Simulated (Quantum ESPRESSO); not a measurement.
# ZnSe (Stilleite): converging a phonon run, part 3 of 4

Wanted: convergence of the phonon frequencies of ZnSe (Stilleite).

Quantum ESPRESSO 7.5; DFT LDA, scalar-relativistic, plane waves, PseudoDojo norm-conserving pseudopotentials.

So far. Step 6 (Zone-centre analysis): The rule moves no optical mode by more than 0.1 cm⁻¹. Step 7 (Modes along a direction of q (1 0 0)): The field moves one mode, from 219 to 252 cm⁻¹; the others stay. The relaxed cell has a = 5.567 Å (conventional setting).

### 11. Zone-centre response, k mesh 6×6×6

It starts from a fresh copy of the ground state of step 10.

ph.in

```
phonons
&INPUTPH
  prefix = 'x'
  outdir = './tmp'
  fildyn = 's.dyn'
  tr2_ph = 1.0d-18
  epsil  = .true.
/
0.000000000000 0.000000000000 0.000000000000
```

Started as:

```
OMP_NUM_THREADS=1 mpirun -n 8 ph.x -nk 8 -in ph.in > ph.out
```

What it wrote:

```text
[banners, grids, parts of the stress and lines that vanish by symmetry left out]
[banner, memory and clock lines left out]
Program PHONON v.7.5

[...]
Exchange-correlation= PW
                           (   1   4   0   0   0   0   0)
[...]
kinetic-energy cut-off    =      95.0000  Ry
     charge density cut-off    =     380.0000  Ry
     convergence threshold     =      1.0E-18
[...]
Exchange-correlation= PW
                           (   1   4   0   0   0   0   0)
[...]
q = (   0.0000000   0.0000000   0.0000000 )
     25 Sym.Ops. (with q -> -q+G )
     G cutoff = 1065.1383  (  36325 G-vectors)     FFT grid: ( 48, 48, 48)
     number of k points=    16
[...]
Mode symmetry, T_d (-43m)  point group:
[...]
Dielectric constant
[...]
End of electric fields calculation
          Dielectric constant in cartesian axis
          (       9.955990073       0.000000000       0.000000000 )
[...]
Ey  (        0.00000        2.00092        0.00000 )
      Ez  (       -0.00000       -0.00000        2.00092 )
           atom    2  Se    Mean Z*:       -2.21154
      Ex  (       -2.21154        0.00000        0.00000 )
      Ey  (       -0.00000       -2.21154       -0.00000 )
      Ez  (        0.00000        0.00000       -2.21154 )
          Effective charges Sum: Mean:       -0.21062
[...]
Effective charges (d Force / dE) in cartesian axis with asr applied:
           atom    1  Zn    Mean Z*:        2.10623
[...]
atom    2  Se    Mean Z*:       -2.10623
[...]
q = (    0.000000000   0.000000000   0.000000000 )
[...]
freq (    1) =      -0.047520 [THz] =      -1.585096 [cm-1]
     freq (    2) =      -0.047520 [THz] =      -1.585096 [cm-1]
     freq (    3) =      -0.047520 [THz] =      -1.585096 [cm-1]
     freq (    4) =       6.573207 [THz] =     219.258581 [cm-1]
     freq (    5) =       6.573207 [THz] =     219.258581 [cm-1]
     freq (    6) =       6.573207 [THz] =     219.258581 [cm-1]
[...]
Mode symmetry, T_d (-43m)  point group:
     freq (   1-   3) =         -1.6  [cm-1]   --> T_2  G_15 P_4   I+R
     freq (   4-   6) =        219.3  [cm-1]   --> T_2  G_15 P_4   I+R
```

Run time: 2.2 min. Hardware: 8 MPI ranks of Arm Neoverse V1, shared host; 18 min of CPU time.

### 12. Linear response at Γ, k mesh 8×8×8

It starts from a fresh copy of the ground state of step 4.

ph.in is that of step 11.

What it wrote:

```text
[banners, grids, parts of the stress and lines that vanish by symmetry left out]
[banner, memory and clock lines left out]
Program PHONON v.7.5

[...]
Exchange-correlation= PW
                           (   1   4   0   0   0   0   0)
[...]
kinetic-energy cut-off    =      95.0000  Ry
     charge density cut-off    =     380.0000  Ry
     convergence threshold     =      1.0E-18
[...]
Exchange-correlation= PW
                           (   1   4   0   0   0   0   0)
[...]
q = (   0.0000000   0.0000000   0.0000000 )
     25 Sym.Ops. (with q -> -q+G )
     G cutoff = 1065.1383  (  36325 G-vectors)     FFT grid: ( 48, 48, 48)
     number of k points=    29
[...]
Mode symmetry, T_d (-43m)  point group:
[...]
Dielectric constant
[...]
End of electric fields calculation
          Dielectric constant in cartesian axis
          (       8.348481698      -0.000000000      -0.000000000 )
[...]
Ey  (        0.00000        1.97900        0.00000 )
      Ez  (        0.00000        0.00000        1.97900 )
           atom    2  Se    Mean Z*:       -2.03014
      Ex  (       -2.03014        0.00000        0.00000 )
      Ey  (        0.00000       -2.03014       -0.00000 )
      Ez  (        0.00000       -0.00000       -2.03014 )
          Effective charges Sum: Mean:       -0.05114
[...]
Effective charges (d Force / dE) in cartesian axis with asr applied:
           atom    1  Zn    Mean Z*:        2.00457
[...]
atom    2  Se    Mean Z*:       -2.00457
[...]
q = (    0.000000000   0.000000000   0.000000000 )
[...]
freq (    1) =      -0.047717 [THz] =      -1.591684 [cm-1]
     freq (    2) =      -0.047717 [THz] =      -1.591684 [cm-1]
     freq (    3) =      -0.047717 [THz] =      -1.591684 [cm-1]
     freq (    4) =       6.573818 [THz] =     219.278970 [cm-1]
     freq (    5) =       6.573818 [THz] =     219.278970 [cm-1]
     freq (    6) =       6.573818 [THz] =     219.278970 [cm-1]
[...]
Mode symmetry, T_d (-43m)  point group:
     freq (   1-   3) =         -1.6  [cm-1]   --> T_2  G_15 P_4   I+R
     freq (   4-   6) =        219.3  [cm-1]   --> T_2  G_15 P_4   I+R
```

It took 4.4 min on 8 MPI ranks.

The highest optical mode without the LO-TO term lies at 219.3 cm⁻¹, +0.0 from the run before.

### 13. Ground state, k mesh 10×10×10

scf.in

```
&CONTROL
  calculation = 'scf'
  prefix      = 'x'
  outdir      = './tmp'
  pseudo_dir  = './pseudo'
  tprnfor     = .true.
  tstress     = .true.
/
&SYSTEM
  ibrav       = 2
  celldm(1)   = 10.51940267
  nat         = 2
  ntyp        = 2
  ecutwfc     = 95.0
  occupations = 'fixed'
  nbnd        = 20
/
&ELECTRONS
  conv_thr         = 1.0d-12
  mixing_beta      = 0.7
  electron_maxstep = 100
/
ATOMIC_SPECIES
 Zn     65.3800  Zn.upf
 Se     78.9710  Se.upf
ATOMIC_POSITIONS crystal
 Zn     0.000000000   0.000000000   0.000000000
 Se     0.250000000   0.250000000   0.250000000
K_POINTS automatic
 10 10 10 0 0 0
```

Started as:

```
OMP_NUM_THREADS=1 mpirun -n 8 pw.x -nk 8 -in scf.in > scf.out
```

What it wrote:

```text
[banners, grids, parts of the stress and lines that vanish by symmetry left out]
[banner, memory and clock lines left out]
Program PWSCF v.7.5

[...]
kinetic-energy cutoff     =      95.0000  Ry
     charge density cutoff     =     380.0000  Ry
     scf convergence threshold =      1.0E-12
[...]
Exchange-correlation= SLA  PW   NOGX NOGC
                           (   1   4   0   0   0   0   0)
[...]
24 Sym. Ops. (no inversion) found
[...]
number of k points=    47
[...]
End of self-consistent calculation
[...]
highest occupied, lowest unoccupied level (ev):     8.9158   10.1656
!    total energy              =    -660.30408969 Ry
[...]
convergence has been achieved in  11 iterations
[...]
atom    1 type  1   force =     0.00000000    0.00000000   -0.00000000
     atom    2 type  2   force =    -0.00000000   -0.00000000   -0.00000000
     Total force =     0.000000     Total SCF correction =     0.000000
[...]
total   stress  (Ry/bohr**3)                   (kbar)     P=       -0.03
[...]
XML data file, charge density, pseudopotentials, collected wavefunctions
```

The job ended after 13 s (8 MPI ranks; 1.7 min of CPU time).

### 14. Zone-centre response, k mesh 10×10×10

It starts from a fresh copy of the ground state of step 13.

ph.in is that of step 12.

Started as:

```
OMP_NUM_THREADS=1 mpirun -n 8 ph.x -nk 8 -in ph.in > ph.out
```

What it wrote:

```text
[banners, grids, parts of the stress and lines that vanish by symmetry left out]
[banner, memory and clock lines left out]
Program PHONON v.7.5

[...]
Exchange-correlation= PW
                           (   1   4   0   0   0   0   0)
[...]
kinetic-energy cut-off    =      95.0000  Ry
     charge density cut-off    =     380.0000  Ry
     convergence threshold     =      1.0E-18
[...]
Exchange-correlation= PW
                           (   1   4   0   0   0   0   0)
[...]
q = (   0.0000000   0.0000000   0.0000000 )
     25 Sym.Ops. (with q -> -q+G )
     G cutoff = 1065.1383  (  36325 G-vectors)     FFT grid: ( 48, 48, 48)
     number of k points=    47
[...]
Mode symmetry, T_d (-43m)  point group:
[...]
Dielectric constant
[...]
End of electric fields calculation
          Dielectric constant in cartesian axis
          (       7.853482960      -0.000000000       0.000000000 )
[...]
Ey  (       -0.00000        1.97183        0.00000 )
      Ez  (       -0.00000        0.00000        1.97183 )
           atom    2  Se    Mean Z*:       -1.98684
      Ex  (       -1.98684        0.00000        0.00000 )
      Ey  (       -0.00000       -1.98684        0.00000 )
      Ez  (        0.00000        0.00000       -1.98684 )
          Effective charges Sum: Mean:       -0.01500
[...]
Effective charges (d Force / dE) in cartesian axis with asr applied:
           atom    1  Zn    Mean Z*:        1.97934
[...]
atom    2  Se    Mean Z*:       -1.97934
[...]
q = (    0.000000000   0.000000000   0.000000000 )
[...]
freq (    1) =      -0.050181 [THz] =      -1.673845 [cm-1]
     freq (    2) =      -0.050181 [THz] =      -1.673845 [cm-1]
     freq (    3) =      -0.050181 [THz] =      -1.673845 [cm-1]
     freq (    4) =       6.574058 [THz] =     219.286961 [cm-1]
     freq (    5) =       6.574058 [THz] =     219.286961 [cm-1]
     freq (    6) =       6.574058 [THz] =     219.286961 [cm-1]
[...]
Mode symmetry, T_d (-43m)  point group:
     freq (   1-   3) =         -1.7  [cm-1]   --> T_2  G_15 P_4   I+R
     freq (   4-   6) =        219.3  [cm-1]   --> T_2  G_15 P_4   I+R
```

Run time: 6.5 min. Hardware: 8 MPI ranks.

The highest optical mode without the LO-TO term lies at 219.3 cm⁻¹, +0.0 from the run before.

### 15. Self-consistent run for the response, k mesh 12×12×12

Edit scf.in of step 13 so:

```diff
@@ -29,2 +29,2 @@
 K_POINTS automatic
- 10 10 10 0 0 0
+ 12 12 12 0 0 0
```

Started as:

```
OMP_NUM_THREADS=1 mpirun -n 8 pw.x -nk 8 -in scf.in > scf.out
```

What it wrote:

```text
[banners, grids, parts of the stress and lines that vanish by symmetry left out]
[banner, memory and clock lines left out]
Program PWSCF v.7.5

[...]
kinetic-energy cutoff     =      95.0000  Ry
     charge density cutoff     =     380.0000  Ry
     scf convergence threshold =      1.0E-12
[...]
Exchange-correlation= SLA  PW   NOGX NOGC
                           (   1   4   0   0   0   0   0)
[...]
24 Sym. Ops. (no inversion) found
[...]
number of k points=    72
[...]
End of self-consistent calculation
[...]
highest occupied, lowest unoccupied level (ev):     8.9156   10.1655
!    total energy              =    -660.30410040 Ry
[...]
convergence has been achieved in  11 iterations
[...]
atom    1 type  1   force =     0.00000000    0.00000000    0.00000000
     atom    2 type  2   force =     0.00000000    0.00000000    0.00000000
     Total force =     0.000000     Total SCF correction =     0.000000
[...]
total   stress  (Ry/bohr**3)                   (kbar)     P=       -0.03
[...]
XML data file, charge density, pseudopotentials, collected wavefunctions
```

Elapsed: 19 s, on 8 MPI ranks; 2.5 min of CPU time.

### 16. Linear response at Γ, k mesh 12×12×12

It starts from a fresh copy of the ground state of step 15.

ph.in is that of step 14.

Started as:

```
OMP_NUM_THREADS=1 mpirun -n 8 ph.x -nk 8 -in ph.in > ph.out
```

What it wrote:

```text
[banners, grids, parts of the stress and lines that vanish by symmetry left out]
[banner, memory and clock lines left out]
Program PHONON v.7.5

[...]
Exchange-correlation= PW
                           (   1   4   0   0   0   0   0)
[...]
kinetic-energy cut-off    =      95.0000  Ry
     charge density cut-off    =     380.0000  Ry
     convergence threshold     =      1.0E-18
[...]
Exchange-correlation= PW
                           (   1   4   0   0   0   0   0)
[...]
q = (   0.0000000   0.0000000   0.0000000 )
     25 Sym.Ops. (with q -> -q+G )
     G cutoff = 1065.1383  (  36325 G-vectors)     FFT grid: ( 48, 48, 48)
     number of k points=    72
[...]
Mode symmetry, T_d (-43m)  point group:
[...]
Dielectric constant
[...]
End of electric fields calculation
          Dielectric constant in cartesian axis
          (       7.672087726      -0.000000000       0.000000000 )
[...]
Ey  (        0.00000        1.96924        0.00000 )
      Ez  (       -0.00000        0.00000        1.96924 )
           atom    2  Se    Mean Z*:       -1.97449
      Ex  (       -1.97449       -0.00000       -0.00000 )
      Ey  (       -0.00000       -1.97449       -0.00000 )
      Ez  (        0.00000       -0.00000       -1.97449 )
          Effective charges Sum: Mean:       -0.00525
[...]
Effective charges (d Force / dE) in cartesian axis with asr applied:
           atom    1  Zn    Mean Z*:        1.97187
[...]
atom    2  Se    Mean Z*:       -1.97187
[...]
q = (    0.000000000   0.000000000   0.000000000 )
[...]
freq (    1) =      -0.056378 [THz] =      -1.880557 [cm-1]
     freq (    2) =      -0.056378 [THz] =      -1.880557 [cm-1]
     freq (    3) =      -0.056378 [THz] =      -1.880557 [cm-1]
     freq (    4) =       6.574110 [THz] =     219.288690 [cm-1]
     freq (    5) =       6.574110 [THz] =     219.288690 [cm-1]
     freq (    6) =       6.574110 [THz] =     219.288690 [cm-1]
[...]
Mode symmetry, T_d (-43m)  point group:
     freq (   1-   3) =         -1.9  [cm-1]   --> T_2  G_15 P_4   I+R
     freq (   4-   6) =        219.3  [cm-1]   --> T_2  G_15 P_4   I+R
```

Run time: 9.7 min. Hardware: 8 MPI ranks; 77 min of CPU time.

The highest optical mode without the LO-TO term lies at 219.3 cm⁻¹, +0.0 from the run before.

### 17. Self-consistent run for the response, k mesh 14×14×14

Edit scf.in of step 15 so:

```diff
@@ -29,2 +29,2 @@
 K_POINTS automatic
- 12 12 12 0 0 0
+ 14 14 14 0 0 0
```

Started as:

```
OMP_NUM_THREADS=1 mpirun -n 8 pw.x -nk 8 -in scf.in > scf.out
```

What it wrote:

```text
[banners, grids, parts of the stress and lines that vanish by symmetry left out]
[banner, memory and clock lines left out]
Program PWSCF v.7.5

[...]
kinetic-energy cutoff     =      95.0000  Ry
     charge density cutoff     =     380.0000  Ry
     scf convergence threshold =      1.0E-12
[...]
Exchange-correlation= SLA  PW   NOGX NOGC
                           (   1   4   0   0   0   0   0)
[...]
24 Sym. Ops. (no inversion) found
[...]
number of k points=   104
[...]
End of self-consistent calculation
[...]
highest occupied, lowest unoccupied level (ev):     8.9156   10.1655
!    total energy              =    -660.30410273 Ry
[...]
convergence has been achieved in  11 iterations
[...]
atom    1 type  1   force =     0.00000000    0.00000000    0.00000000
     atom    2 type  2   force =     0.00000000    0.00000000    0.00000000
     Total force =     0.000000     Total SCF correction =     0.000000
[...]
total   stress  (Ry/bohr**3)                   (kbar)     P=       -0.03
[...]
XML data file, charge density, pseudopotentials, collected wavefunctions
```

Run time: 26 s. Hardware: 8 MPI ranks; 3.5 min of CPU time.

### 18. Zone-centre response, k mesh 14×14×14

It starts from a fresh copy of the ground state of step 17.

ph.in is that of step 16.

Started as:

```
OMP_NUM_THREADS=1 mpirun -n 8 ph.x -nk 8 -in ph.in > ph.out
```

What it wrote:

```text
[banners, grids, parts of the stress and lines that vanish by symmetry left out]
[banner, memory and clock lines left out]
Program PHONON v.7.5

[...]
Exchange-correlation= PW
                           (   1   4   0   0   0   0   0)
[...]
kinetic-energy cut-off    =      95.0000  Ry
     charge density cut-off    =     380.0000  Ry
     convergence threshold     =      1.0E-18
[...]
Exchange-correlation= PW
                           (   1   4   0   0   0   0   0)
[...]
q = (   0.0000000   0.0000000   0.0000000 )
     25 Sym.Ops. (with q -> -q+G )
     G cutoff = 1065.1383  (  36325 G-vectors)     FFT grid: ( 48, 48, 48)
     number of k points=   104
[...]
Mode symmetry, T_d (-43m)  point group:
[...]
Dielectric constant
[...]
End of electric fields calculation
          Dielectric constant in cartesian axis
          (       7.596751310       0.000000000       0.000000000 )
[...]
Ey  (       -0.00000        1.96822       -0.00000 )
      Ez  (        0.00000       -0.00000        1.96822 )
           atom    2  Se    Mean Z*:       -1.97035
      Ex  (       -1.97035        0.00000        0.00000 )
      Ey  (        0.00000       -1.97035       -0.00000 )
      Ez  (        0.00000        0.00000       -1.97035 )
          Effective charges Sum: Mean:       -0.00213
[...]
Effective charges (d Force / dE) in cartesian axis with asr applied:
           atom    1  Zn    Mean Z*:        1.96928
[...]
atom    2  Se    Mean Z*:       -1.96928
[...]
q = (    0.000000000   0.000000000   0.000000000 )
[...]
freq (    1) =      -0.057484 [THz] =      -1.917465 [cm-1]
     freq (    2) =      -0.057484 [THz] =      -1.917465 [cm-1]
     freq (    3) =      -0.057484 [THz] =      -1.917465 [cm-1]
     freq (    4) =       6.574137 [THz] =     219.289612 [cm-1]
     freq (    5) =       6.574137 [THz] =     219.289612 [cm-1]
     freq (    6) =       6.574137 [THz] =     219.289612 [cm-1]
[...]
Mode symmetry, T_d (-43m)  point group:
     freq (   1-   3) =         -1.9  [cm-1]   --> T_2  G_15 P_4   I+R
     freq (   4-   6) =        219.3  [cm-1]   --> T_2  G_15 P_4   I+R
```

Wall time 14 min (8 MPI ranks); 1.9 h of CPU time.

The highest optical mode without the LO-TO term lies at 219.3 cm⁻¹, +0.0 from the run before.

### 19. Ground state, k mesh 16×16×16

Edit scf.in of step 17 so:

```diff
@@ -29,2 +29,2 @@
 K_POINTS automatic
- 14 14 14 0 0 0
+ 16 16 16 0 0 0
```

Started as:

```
OMP_NUM_THREADS=1 mpirun -n 8 pw.x -nk 8 -in scf.in > scf.out
```

What it wrote:

```text
[banners, grids, parts of the stress and lines that vanish by symmetry left out]
[banner, memory and clock lines left out]
Program PWSCF v.7.5

[...]
kinetic-energy cutoff     =      95.0000  Ry
     charge density cutoff     =     380.0000  Ry
     scf convergence threshold =      1.0E-12
[...]
Exchange-correlation= SLA  PW   NOGX NOGC
                           (   1   4   0   0   0   0   0)
[...]
24 Sym. Ops. (no inversion) found
[...]
number of k points=   145
[...]
End of self-consistent calculation
[...]
highest occupied, lowest unoccupied level (ev):     8.9156   10.1655
!    total energy              =    -660.30410334 Ry
[...]
convergence has been achieved in  11 iterations
[...]
atom    1 type  1   force =    -0.00000000   -0.00000000    0.00000000
     atom    2 type  2   force =    -0.00000000   -0.00000000    0.00000000
     Total force =     0.000000     Total SCF correction =     0.000000
[...]
total   stress  (Ry/bohr**3)                   (kbar)     P=       -0.02
[...]
XML data file, charge density, pseudopotentials, collected wavefunctions
```

It took 38 s on 8 MPI ranks; 5 min of CPU time.

(Continued in part 4 of 4.)

[Host names and launcher messages were left out of these logs when they were recorded.]

[Logs are printed without paths, hosts, clocks, repeated set-up lines and the standing remarks that a program may print on its own settings, such as how far it seeks lower states.]

[Hosts, paths, dates, database ids (printed as entryN), source tags and the programs' standing remarks are cut or masked in the printed files.]
